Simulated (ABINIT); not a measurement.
**Excitons of SnS (Aem2) on ever denser meshes**

How far does the k mesh set the exciton binding of SnS (Aem2)?

Method: LDA and many-body steps on it, plane waves, in ABINIT 10.8.3.

## 1. The starting structure

It takes space group Aem2 (No. 39, orthorhombic). The conventional cell has a = 11.015 Å, b = 5.783 Å, c = 5.880 Å, α = 90.00°, β = 90.00°, γ = 90.00°. Nearest to Sn lie 4 S at 2.56 to 2.93 Å. S has 4 Sn at 2.56 to 2.93 Å nearest. Farther neighbours and most contacts between anions are not listed.

The cell and positions are those that the Materials Project relaxed with its own functionals (PBE, PBE+U or r2SCAN), kept fixed. This is not the form that SnS usually takes at ambient conditions.

## 2. Empty states on the mesh, 1×2×2 mesh, 121 bands

This step: ABINIT 10.8.3; DFT, LDA, plane waves, norm-conserving pseudopotentials.

The sums over transitions need many empty states on a uniform mesh; this step solves for them.

run.abi reads:

```
acell 3*1.0 Angstrom
rprim 
  11.015137520000 0.000000000000 0.000000000000
  0.000000000000 2.891298841000 2.939976987200
  0.000000000000 -2.891298841000 2.939976987200
ntypat 2
znucl 50 16
natom 4
typat 1 1 2 2
xred 
  0.133134640000 0.237316220000 0.737316220000
  0.866865360000 0.737316220000 0.237316220000
  0.097744020000 0.786683780000 0.286683780000
  0.902255980000 0.286683780000 0.786683780000
pp_dirpath "pseudos"
pseudos "Sn.upf, S.upf"
ecut 32
ngkpt 1 2 2
nshiftk 1
shiftk 0 0 0
kptopt 1
chksymbreak 0
iscf -2
irdden 1
istwfk *1
nband 121
nbdbuf 10
tolwfr 1e-09
nstep 60
prtvol 0
indata_prefix "in"
outdata_prefix "out"
tmpdata_prefix "tmp"
```

The run is started by

```
> OMP_NUM_THREADS=1 mpirun -n 4 abinit run.abi > log
```

Numbers of over 12 decimals in the logs are rounded to 6 here.

Output:

```text
.Version 10.8.3 of ABINIT. v10.8.2 released Aug 2026.

 Symmetries : space group Ab m 2 (# 39); Bravais oC (1-face-center ortho.)
[... echo of the input left out ...]
== DATASET  1 ==================================================================
-   mpi_nproc: 4, omp_nthreads: 1 (-1 if OMP is not activated)
-    --> not optimal distribution: autoparal keyword recommended in input file <--

--- !DatasetInfo
iteration_state: {dtset: 1, }
dimensions: {natom: 4, nkpt: 3, mband: 121, nsppol: 1, nspinor: 1, nspden: 1, mpw: 10944, }
cutoff_energies: {ecut:  32.0, pawecutdg:  -1.0, }
[...]
1.21129    1.21700    1.22810    1.25718    1.26230    1.26366    1.27748    1.28306
   1.28798    1.29386    1.31451    1.31496    1.32160    1.33121    1.33283    1.33378
   1.34484
 prteigrs : prtvol=0 or 1, do not print more k-points.

== END DATASET(S) ==============================================================
================================================================================

 -outvars: echo values of variables after computation  --------
            nband         121
             nkpt           3
          spgroup          39
 [... the other variables as echoed above ...]

 Calculation completed.
```

Run time: 51 s. Hardware: 4 MPI ranks of Intel Xeon Platinum 8488C (Sapphire Rapids), shared host; peak memory 0.44 GiB.

Numbers from this step:

```yaml
gap: 1.600 eV
k_of_the_valence_top: 0, 0, 0
k_of_the_conduction_bottom: 0, 0, 0
least_direct_gap: 1.600 eV
k_points_computed: 3
lowest_point_of_the_top_converged_band_above_the_valence_top: 32.25 eV
```

On this mesh the gap is 1.600 eV.

The density comes from a self-consistent run that is not shown.

## 3. Screening, 1×2×2 mesh, 111 bands, screening to 98 eV

The RPA dielectric matrix is built and inverted for each q.

This step: RPA screening on LDA, plane waves, norm-conserving pseudopotentials.

Changes to run.abi since step 2:

```diff
@@ -22,10 +22,11 @@
 chksymbreak 0
-iscf -2
-irdden 1
 istwfk *1
-nband 121
-nbdbuf 10
-tolwfr 1e-09
-nstep 60
-prtvol 0
+occopt 1
+irdwfk 1
+optdriver 3
+nband 111
+ecuteps 3.6
+inclvkb 2
+awtr 1
+symchi 1
 indata_prefix "in"
```

Output:

```text
.Version 10.8.3 of ABINIT. v10.8.2 released Aug 2026.

 Symmetries : space group Ab m 2 (# 39); Bravais oC (1-face-center ortho.)
[... echo of the input left out ...]
== DATASET  1 ==================================================================
-   mpi_nproc: 4, omp_nthreads: 1 (-1 if OMP is not activated)

--- !DatasetInfo
iteration_state: {dtset: 1, }
dimensions: {natom: 4, nkpt: 3, mband: 111, nsppol: 1, nspinor: 1, nspden: 1, mpw: 10944, }
cutoff_energies: {ecut:  32.0, pawecutdg:  -1.0, }
[...]
--------------------------------------------------------------------------------
[... chi0 elements left out ...]
 For q-point:  0.000010 0.000020 0.000030
  dielectric constant =   6.6223
  dielectric constant without local fields =   7.7550

  Average fulfillment of the sum rule on Im[epsilon] for q-point    1 :     58.66  [%]
[... wings left out ...]
  q-point number  2        q = ( 0.000000, 0.500000, 0.000000) [r.l.u.]
--------------------------------------------------------------------------------
[... chi0 elements left out ...]
  Average fulfillment of the sum rule on Im[epsilon] for q-point    2 :     57.28  [%]

 [... 1 further q-points ...]
```

Wall time 20 s (4 MPI ranks); peak memory 1.1 GiB.

This step gave:

| Quantity | Value |
| --- | --- |
| ε∞ with local fields, on this mesh, along the program's q direction | 6.622 |
| the same without local fields | 7.755 |
| plasma frequency | 17.16 eV |
| plane waves in the screening matrix | 421 |

Local fields lower ε∞ by 15 %. On a Γ-centred mesh this coarse the value itself is usually too large, while a short band sum pulls it down.

## 4. Self-energy, 1×2×2 mesh, 111 bands, screening to 98 eV

The self-energy is evaluated for the states that the input lists, and the levels follow from it, in one-shot runs by the linearised quasiparticle equation.

This step: G0W0 on LDA, plane waves, norm-conserving pseudopotentials.

Changes to run.abi since step 3:

```diff
@@ -25,8 +25,15 @@
 irdwfk 1
-optdriver 3
+optdriver 4
 nband 111
+gwcalctyp 0
+ecutsigx 32
+symsigma 1
+nkptgw 1
+kptgw 
+  0.0000000000 0.0000000000 0.0000000000
+bdgw 
+  19 22
 ecuteps 3.6
-inclvkb 2
-awtr 1
-symchi 1
+irdscr 1
+ppmodel 1
 indata_prefix "in"
```

Output:

```text
.Version 10.8.3 of ABINIT. v10.8.2 released Aug 2026.

 Symmetries : space group Ab m 2 (# 39); Bravais oC (1-face-center ortho.)
[... echo of the input left out ...]
== DATASET  1 ==================================================================
-   mpi_nproc: 4, omp_nthreads: 1 (-1 if OMP is not activated)

--- !DatasetInfo
iteration_state: {dtset: 1, }
dimensions: {natom: 4, nkpt: 3, mband: 111, nsppol: 1, nspinor: 1, nspden: 1, mpw: 10944, }
cutoff_energies: {ecut:  32.0, pawecutdg:  -1.0, }
[...]
20  -0.040 -12.735 -15.302   2.020   0.743  -0.346 -13.141  -0.406  -0.446
       21   1.560  -8.651  -5.204  -2.957   0.780  -0.282  -8.268   0.383   1.943
       22   3.375  -9.594  -4.968  -3.636   0.771  -0.298  -8.831   0.763   4.138

== END DATASET(S) ==============================================================
================================================================================

 -outvars: echo values of variables after computation  --------
           etotal      0.0000000000E+00
            nband         111
             nkpt           3
          spgroup          39
 [... the other variables as echoed above ...]

 Calculation completed.
```

It took 6 s on 4 MPI ranks; peak memory 0.59 GiB.

This step gave:

```yaml
g0w0_gap_on_the_points_computed: 2.389 eV
starting_gap_on_the_mesh: 1.600 eV
k_of_the_valence_top: 0, 0, 0
k_of_the_conduction_bottom: 0, 0, 0
least_direct_g0w0_gap_on_the_computed_points: 2.389 eV
```

The gap on the mesh goes from 1.60 eV to 2.39 eV, a correction of +0.79 eV.

The gap opens by 0.789 eV; the next steps shift the empty bands rigidly by 0.789 eV.

## 5. Excitons

Light makes an electron and a hole together. The Bethe-Salpeter equation adds their screened attraction and their exchange, in a window of bands around the gap.

This step: Bethe-Salpeter equation on LDA with a scissors shift, plane waves, norm-conserving pseudopotentials.

Changes to run.abi since step 4:

```diff
@@ -25,15 +25,17 @@
 irdwfk 1
-optdriver 4
-nband 111
-gwcalctyp 0
-ecutsigx 32
-symsigma 1
-nkptgw 1
-kptgw 
-  0.0000000000 0.0000000000 0.0000000000
-bdgw 
-  19 22
+optdriver 99
+bs_calctype 1
+mbpt_sciss 0.789 eV
+bs_loband 14
+nband 28
+bs_exchange_term 1
+bs_coulomb_term 11
+bs_coupling 0
+bs_algorithm 1
+bs_freq_mesh 0 8 0.05 eV
+zcut 0.15 eV
 ecuteps 3.6
+ecutwfn 16
+inclvkb 2
 irdscr 1
-ppmodel 1
 indata_prefix "in"
```

Output:

```text
.Version 10.8.3 of ABINIT. v10.8.2 released Aug 2026.

 Symmetries : space group Ab m 2 (# 39); Bravais oC (1-face-center ortho.)
[... echo of the input left out ...]
== DATASET  1 ==================================================================
-   mpi_nproc: 4, omp_nthreads: 1 (-1 if OMP is not activated)

--- !DatasetInfo
iteration_state: {dtset: 1, }
dimensions: {natom: 4, nkpt: 3, mband: 28, nsppol: 1, nspinor: 1, nspden: 1, mpw: 3872, }
cutoff_energies: {ecut:  16.0, pawecutdg:  -1.0, }
electrons: {nelect:   4.00000000E+01, charge:   0.00000000E+00, occopt:   1.00000000E+00, tsmear:   1.00000000E-02, }

 Exciton: Calculation of dielectric properties by solving the Bethe-Salpeter equation
 in frequency domain and reciprocal space on a transitions basis set.
 Based on a program developed by L. Reining, V. Olevano, F. Sottile,
 S. Albrecht, and G. Onida. Incorporated in ABINIT by M. Giantomassi.

.Using double precision arithmetic ; gwpc =  8

[... cell and pseudopotentials left out ...]
--------------------------------------------------------------------------------

 ==== K-mesh for the wavefunctions ====
 Number of points in the irreducible wedge :     3
[... list of points left out ...]
 Together with  4 symmetry operations and time-reversal symmetry
 yields     4 points in the full Brillouin Zone.

 ==== Q-mesh for the screening function ====
 Number of points in the irreducible wedge :     3
[... list of points left out ...]
 Together with  4 symmetry operations and time-reversal symmetry
 yields     4 points in the full Brillouin Zone.

 vcoul_init : cutoff-mode = AUXILIARY_FUNCTION
 q-points for optical limit:   1
     1)      0.000010    0.000020    0.000030
 setmesh: FFT mesh size selected  =    60x   24x   24
          total number of points  =        34560

 ==== Fundamental parameters for the solution of the Bethe-Salpeter equation: ====
 Algorithm: Direct diagonalization.
 Dimension of the v, W matrices,  npweps  = 421
 Cutoff for the wavefunctions,    npwwfn  = 3823
 Number of k-points in the IBZ,   nkibz   = 3
 Highest empty band included,     nband   = 28
 === Spin UP ===
 Number of resonant transitions          224
 Lowest occupied state                   14
 Highest occupied state                  20
 Lowest unoccupied state                 21
 Highest unoccupied state                28
 Minimum frequency [eV]           Emin    =   0.00
 Maximum frequency [eV]           Emax    =   8.00
 Frequency step [eV]              dE      =   0.05
 Lorentzian broadening [eV]       eta     =   0.15
 RPA L0 with KS energies and KS wavefunctions
 Scissors operator energy [eV] =          0.79
 Local fields effects (v term) included
 Excitonic effects (W term) included
 Full W_GG' included
 W is read from an external SCR file
 Resonant-only calculation (Hermitian case)

 Calculating epsilon_Macro(q-->0,w), along the following directions:
 q = (  3.312905  0.000000  0.000000) [r.l.u.]
 q = (  0.000000  1.240001  0.000000) [r.l.u.]
 q = (  0.000000  0.000000  1.240001) [r.l.u.]
 q = (  3.312905  0.000000  0.000000) [r.l.u.]
 q = (  0.000000  0.869585 -0.869585) [r.l.u.]
 q = (  0.000000  0.884225  0.884225) [r.l.u.]
 Number of electrons calculated from density =   39.8189; Expected =   40.0000
 average of density, n =  0.031509
 r_s =    1.9641
 omega_plasma =   17.1227 [eV]

. Writing resonant excitonic Hamiltonian on file out_BSR; file size=   0.00 [Gb].
 Direct diagonalization of the resonant excitonic Hamiltonian, Matrix size= 224
. Using LAPACK sequential version.
 Excitonic eigenvalues in eV up to n=   32
   1.69924   2.25651   2.28611   2.32138   2.33079   2.34675   2.37062   2.39387
   2.97445   3.15149   3.16855   3.17203   3.17922   3.19268   3.20027   3.21152
   3.22810   3.25128   3.26076   3.29517   3.44767   3.45378   3.45719   3.46126
   3.51670   3.52079   3.53545   3.55635   3.91963   4.01837   4.13282   4.14562

 First excitonic eigenvalue=    1.70 [eV]
 Last  excitonic eigenvalue=   15.91 [eV]

 GW  direct gap       2.39  0.00 [eV]
 EXC direct gap       1.70  0.00 [eV]
 EXC binding energy   0.69  0.00 [eV]

 Excitonic eigenvalues up to the GW energy gap [eV]
  1 (  1.70  0.00)
  2 (  2.26  0.00)
  3 (  2.29  0.00)
  4 (  2.32  0.00)
  5 (  2.33  0.00)
  6 (  2.35  0.00)
  7 (  2.37  0.00)

 Macroscopic dielectric function:
 omega [eV] <KS_RPA_nlf>  <GW_RPA_nlf>  <BSE>
   0.0000   6.7245   0.0000   5.6737   0.0000   6.1078   0.0000
   0.0500   6.7259   0.0082   5.6743   0.0040   6.1091   0.0080
   0.1000   6.7299   0.0164   5.6763   0.0080   6.1130   0.0161
   0.1500   6.7367   0.0246   5.6796   0.0120   6.1196   0.0242
   0.2000   6.7461   0.0330   5.6842   0.0160   6.1289   0.0324
   0.2500   6.7584   0.0415   5.6902   0.0200   6.1410   0.0408
   0.3000   6.7735   0.0502   5.6975   0.0241   6.1558   0.0494
   0.3500   6.7914   0.0591   5.7062   0.0283   6.1734   0.0582
   0.4000   6.8124   0.0683   5.7163   0.0325   6.1940   0.0672
   0.4500   6.8364   0.0778   5.7277   0.0368   6.2176   0.0766

 Writing KS-RPA macroscopic dielectric function without local fields to file: out_RPA_NLF_MDF
 Writing GW-RPA macroscopic dielectric function without local fields to file: out_GW_NLF_MDF
 Writing EXC Macroscopic dielectric function to file: out_EXC_MDF

== END DATASET(S) ==============================================================
================================================================================

 -outvars: echo values of variables after computation  --------
           etotal      0.0000000000E+00
            nband          28
             nkpt           3
          spgroup          39
 [... the other variables as echoed above ...]

 Calculation completed.
```

Run time: 8.4 s. Hardware: 4 MPI ranks; peak memory 0.47 GiB; 33 s of CPU time.

This step gave:

```
direct gap of the transition levels                            : 2.389 eV
transitions in the window                                      : 224
first strong exciton (over a fiftieth of the strongest listed) : 1.699 eV
lowest state                                                   : 1.699 eV
binding of the lowest state below the direct gap               : 0.6898 eV
Coulomb term of one mesh cell                                  : 0.6800 eV
```

The binding is 1.0 times the screened Coulomb term of one mesh cell (0.68 eV), so it is not shown settled.

The lowest state lies at 1.699 eV, 0.690 eV under the direct gap.

Lines within 3 meV are set at the lowest of them, and the highest group, which the list may cut short, is left out. Lines of the exciton spectrum (strongest = 100):

```tsv
position (eV)	oscillator strength, relative
1.699	14
2.256	0.0
2.286	1.1
2.321	50
2.331	7.2
2.347	8.2
2.371	100
2.394	48
2.974	0.1
3.151	0.4
3.169	92
3.172	10
3.179	32
3.193	26
3.200	18
```

The ε₂ has structure finer than the step of the table below, so its rows give means over 0.25 eV, whole bins alone (the curve runs from 0 to 7.95 eV). Peaks (eV: height): BSE 2.350: 11.2, 3.200: 17.9; no electron-hole interaction 3.150: 11.6, 4.100: 17.6, 5.400: 7.38, 6.850: 7.05; Kohn-Sham, no shift 2.400: 11.5, 3.350: 17.5, 3.650: 15.0, 4.600: 7.41, 6.100: 7.01.

Mean over the three Cartesian directions of q; broadening 0.15 eV; transition window only. Limits: finite bands, cutoff and mesh; exchange with frozen shells missing; no spin-orbit coupling; coarse k mesh; exciton not shown settled in the k mesh. The ε₂ by photon energy; means over each step:

```tsv
photon energy (eV)	BSE	no electron-hole interaction	Kohn-Sham, no shift
0.25	0.0410	0.0201	0.0417
0.50	0.0869	0.0413	0.0882
0.75	0.145	0.0650	0.146
1.00	0.228	0.0931	0.229
1.25	0.375	0.128	0.381
1.50	0.766	0.176	0.785
1.75	1.41	0.247	1.10
2.00	2.29	0.378	2.06
2.25	7.62	0.728	7.29
2.50	7.27	1.08	7.68
2.75	3.77	1.79	3.18
3.00	8.34	6.07	4.50
3.25	16.1	8.73	13.5
3.50	11.6	3.41	14.1
3.75	3.90	3.94	10.7
4.00	2.15	11.9	4.60
4.25	2.52	14.5	4.96
4.50	3.16	12.0	6.00
4.75	2.31	4.90	5.24
5.00	2.01	4.91	3.74
5.25	1.97	5.64	4.82
5.50	2.52	5.75	5.16
5.75	2.67	3.73	5.42
6.00	1.91	4.62	6.33
6.25	2.27	5.20	4.79
6.50	2.64	5.32	4.48
6.75	1.58	6.17	2.90
7.00	0.708	5.22	1.11
7.25	0.387	4.41	0.821
7.50	0.409	3.32	1.19
7.75	0.551	1.26	1.06
```

## 6. Triplet (no exchange term)

Changes to run.abi since step 5:

```diff
@@ -28,5 +28,5 @@
 mbpt_sciss 0.789 eV
-bs_loband 14
-nband 28
-bs_exchange_term 1
+bs_loband 15
+nband 26
+bs_exchange_term 0
 bs_coulomb_term 11
@@ -34,3 +34,3 @@
 bs_algorithm 1
-bs_freq_mesh 0 8 0.05 eV
+bs_freq_mesh 0 6 0.05 eV
 zcut 0.15 eV
```

Output:

```text
.Version 10.8.3 of ABINIT. v10.8.2 released Aug 2026.

 Symmetries : space group Ab m 2 (# 39); Bravais oC (1-face-center ortho.)
[... echo of the input left out ...]
== DATASET  1 ==================================================================
-   mpi_nproc: 4, omp_nthreads: 1 (-1 if OMP is not activated)

--- !DatasetInfo
iteration_state: {dtset: 1, }
dimensions: {natom: 4, nkpt: 3, mband: 26, nsppol: 1, nspinor: 1, nspden: 1, mpw: 3872, }
cutoff_energies: {ecut:  16.0, pawecutdg:  -1.0, }
electrons: {nelect:   4.00000000E+01, charge:   0.00000000E+00, occopt:   1.00000000E+00, tsmear:   1.00000000E-02, }

 Exciton: Calculation of dielectric properties by solving the Bethe-Salpeter equation
 in frequency domain and reciprocal space on a transitions basis set.
 Based on a program developed by L. Reining, V. Olevano, F. Sottile,
 S. Albrecht, and G. Onida. Incorporated in ABINIT by M. Giantomassi.

.Using double precision arithmetic ; gwpc =  8

[... cell and pseudopotentials left out ...]
--------------------------------------------------------------------------------

 ==== K-mesh for the wavefunctions ====
 Number of points in the irreducible wedge :     3
[... list of points left out ...]
 Together with  4 symmetry operations and time-reversal symmetry
 yields     4 points in the full Brillouin Zone.

 ==== Q-mesh for the screening function ====
 Number of points in the irreducible wedge :     3
[... list of points left out ...]
 Together with  4 symmetry operations and time-reversal symmetry
 yields     4 points in the full Brillouin Zone.

 vcoul_init : cutoff-mode = AUXILIARY_FUNCTION
 q-points for optical limit:   1
     1)      0.000010    0.000020    0.000030
 setmesh: FFT mesh size selected  =    60x   24x   24
[...]
average of density, n =  0.031509
 r_s =    1.9641
 omega_plasma =   17.1227 [eV]

. Writing resonant excitonic Hamiltonian on file out_BSR; file size=   0.00 [Gb].
 Direct diagonalization of the resonant excitonic Hamiltonian, Matrix size= 144
. Using LAPACK sequential version.
 Excitonic eigenvalues in eV up to n=   32
   1.48326   2.06035   2.06987   2.08867   2.09973   2.14359   2.16448   2.19858
   2.21214   2.98390   2.99103   2.99569   3.00170   3.10390   3.11349   3.13959
   3.18724   3.18732   3.19746   3.22750   3.32597   3.33528   3.34055   3.34324
   3.45632   3.47234   3.50462   3.50820   3.65244   3.85831   3.91594   3.92129

 First excitonic eigenvalue=    1.48 [eV]
 Last  excitonic eigenvalue=    9.89 [eV]

 GW  direct gap       2.39  0.00 [eV]
 EXC direct gap       1.48  0.00 [eV]
 EXC binding energy   0.91  0.00 [eV]

 Excitonic eigenvalues up to the GW energy gap [eV]
  1 (  1.48  0.00)
  2 (  2.06  0.00)
  3 (  2.07  0.00)
[...]
8 (  2.20  0.00)
  9 (  2.21  0.00)

 Macroscopic dielectric function:
 omega [eV] <KS_RPA_nlf>  <GW_RPA_nlf>  <BSE>
   0.0000   6.5945   0.0000   5.5551   0.0000   7.6832   0.0000
   0.0500   6.5959   0.0081   5.5558   0.0040   7.6855   0.0138
   0.1000   6.5999   0.0163   5.5577   0.0079   7.6923   0.0278
[...]
0.4000   6.6820   0.0680   5.5975   0.0324   7.8325   0.1176
   0.4500   6.7059   0.0775   5.6089   0.0366   7.8737   0.1346

 Writing KS-RPA macroscopic dielectric function without local fields to file: out_RPA_NLF_MDF
 Writing GW-RPA macroscopic dielectric function without local fields to file: out_GW_NLF_MDF
 Writing EXC Macroscopic dielectric function to file: out_EXC_MDF

== END DATASET(S) ==============================================================
================================================================================

 -outvars: echo values of variables after computation  --------
           etotal      0.0000000000E+00
            nband          26
             nkpt           3
          spgroup          39
 [... the other variables as echoed above ...]

 Calculation completed.
```

Run time: 6 s. Hardware: 4 MPI ranks; peak memory 0.46 GiB; 23 s of CPU time.

The lowest triplet lies at 1.483 eV; without spin-orbit coupling triplets are dark, so no spectrum is read.

[end of part 1 of 3]

[Paths, hosts, dates, memory and timing lines, banners, echoed tables and standing remarks are left out of the program output.]

[Logs are printed without paths, hosts, clocks, repeated set-up lines and the standing remarks that a program may print on its own settings, such as how far it seeks lower states.]

[Runs of the session that timed out or met a known fault of the program may be left out.]

[Hosts, paths, dates, database ids (printed as entryN), source tags and the programs' standing remarks are cut or masked in the printed files.]

[G0W0 gaps are taken among the corrected bands and points alone; a level outside them can change the order at an edge.]

[Where the unnamed code stands beside ABINIT at settings called matched, ABINIT's density can come from a denser mesh and the files from another edition; pairs whose starting gaps differed by over 0.03 eV were left out, so agreement reads better than it is.]
